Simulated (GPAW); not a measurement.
Consider Rb2SiF6 (Fm-3m).

```
Rb Si F
1.0
     0.00000    4.17664    4.17664
     4.17664    0.00000    4.17664
     4.17664    4.17664    0.00000
Rb Si F
2 1 6
Direct
  0.25000 0.25000 0.25000
  0.75000 0.75000 0.75000
  0.00000 0.00000 0.00000
  0.79623 0.20377 0.20377
  0.20377 0.79623 0.79623
  0.20377 0.79623 0.20377
  0.79623 0.79623 0.20377
  0.20377 0.20377 0.79623
  0.79623 0.20377 0.79623
```

Absorber: atom 4, with 1 Si at 1.70 Å (terminal, site symmetry 4mm). Method: GPAW, LDA, full core hole (charged cell), 9-atom cell with 5.9 Å between holes, 5×5×5 k points, dipole transitions, Gaussian full width 0.9 eV up to 4 eV, rising linearly to 3.5 eV at 25 eV.

**Question.** Predict the near-edge structure at the F K edge.

Main maxima up to 24 eV above the zero (height): 3.2 eV (2.55), 8.2 eV (1.55) and 16.0 eV (0.77). A K edge sees empty p states on the absorber. The total-energy difference plus the lowest empty eigenvalue puts the zero at 691.59 eV. One term is added: -9.89 eV, since the hole is spin-paired here and a spin-polarised one costs that much less in the free atom (computed apart). The photon energy is then 681.70 eV. The functional and the charged cell's background leave an error in such absolute values: in the free atom LDA prices this hole 4.7 eV below PBE (computed apart), and PBE is itself good to a few eV.

The F K spectrum (energy from the lowest empty level; intensity scaled to a mean of 1 over the first 20 eV):

| E (eV) | intensity |
| --- | --- |
| -2.0 | 0.00 |
| -1.5 | 0.00 |
| -1.0 | 0.00 |
| -0.5 | 0.00 |
| 0.0 | 0.02 |
| 0.5 | 0.09 |
| 1.0 | 0.23 |
| 1.5 | 0.42 |
| 2.0 | 0.73 |
| 2.5 | 1.54 |
| 3.0 | 2.46 |
| 3.5 | 2.46 |
| 4.0 | 2.06 |
| 4.5 | 1.89 |
| 5.0 | 1.89 |
| 5.5 | 1.68 |
| 6.0 | 1.54 |
| 6.5 | 1.36 |
| 7.0 | 1.17 |
| 7.5 | 1.26 |
| 8.0 | 1.51 |
| 8.5 | 1.50 |
| 9.0 | 1.24 |
| 9.5 | 1.03 |
| 10.0 | 0.90 |
| 10.5 | 0.76 |
| 11.0 | 0.59 |
| 11.5 | 0.50 |
| 12.0 | 0.49 |
| 12.5 | 0.51 |
| 13.0 | 0.53 |
| 13.5 | 0.55 |
| 14.0 | 0.60 |
| 14.5 | 0.66 |
| 15.0 | 0.72 |
| 15.5 | 0.76 |
| 16.0 | 0.77 |
| 16.5 | 0.77 |
| 17.0 | 0.75 |
| 17.5 | 0.74 |
| 18.0 | 0.73 |
| 18.5 | 0.72 |
| 19.0 | 0.70 |
| 19.5 | 0.69 |
| 20.0 | 0.70 |
| 20.5 | 0.73 |
| 21.0 | 0.77 |
| 21.5 | 0.82 |
| 22.0 | 0.88 |
| 22.5 | 0.94 |
| 23.0 | 1.00 |
| 23.5 | 1.03 |
| 24.0 | 1.05 |
| 24.5 | 1.04 |
| 25.0 | 1.01 |
| 25.5 | 0.95 |
| 26.0 | 0.89 |
| 26.5 | 0.82 |
| 27.0 | 0.76 |
| 27.5 | 0.70 |
| 28.0 | 0.64 |
| 28.5 | 0.61 |
| 29.0 | 0.58 |
| 29.5 | 0.57 |
| 30.0 | 0.57 |
| 30.5 | 0.59 |
| 31.0 | 0.60 |
| 31.5 | 0.62 |
| 32.0 | 0.64 |

The holes are only 5.9 Å apart, so the shape is probably not converged with cell size; no larger cell was run here. The mesh is coarse (0.26 Å⁻¹ between points), so small maxima may be mesh ripples. The structure is a computed Materials Project entry and may be a hypothetical form.

What the underlying runs cost (GPAW, LDA, Rb2SiF6, 9 atoms, cutoff 500 eV), all on 2 MPI ranks of Arm Neoverse V2, shared host:

| run | k-mesh | spectrum's k-mesh | empty bands | core hole | wall time |
| --- | --- | --- | --- | --- | --- |
| SCF | 5×5×5 | – | – | – | 21 s |
| core-level spectrum | 4×4×4 | 5×5×5 | 90 | FCH | 86 s |

[Banner, clock and machine lines of the logs are left out without a mark of their own.]

[Logs are printed without paths, hosts, clocks, repeated set-up lines and the standing remarks that a program may print on its own settings, such as how far it seeks lower states.]

[Hosts, paths, dates, database ids (printed as entryN), source tags and the programs' standing remarks are cut or masked in the printed files.]

[Lists of maxima count a maximum above −3 eV only where it reaches 4 % of the highest in the window and stands out from its surroundings by 2 % of it (1.5 % where it reaches 55 %); shoulders and weaker maxima are passed over, and of the rest the first, up to two pre-edge ones and the few strongest are named.]
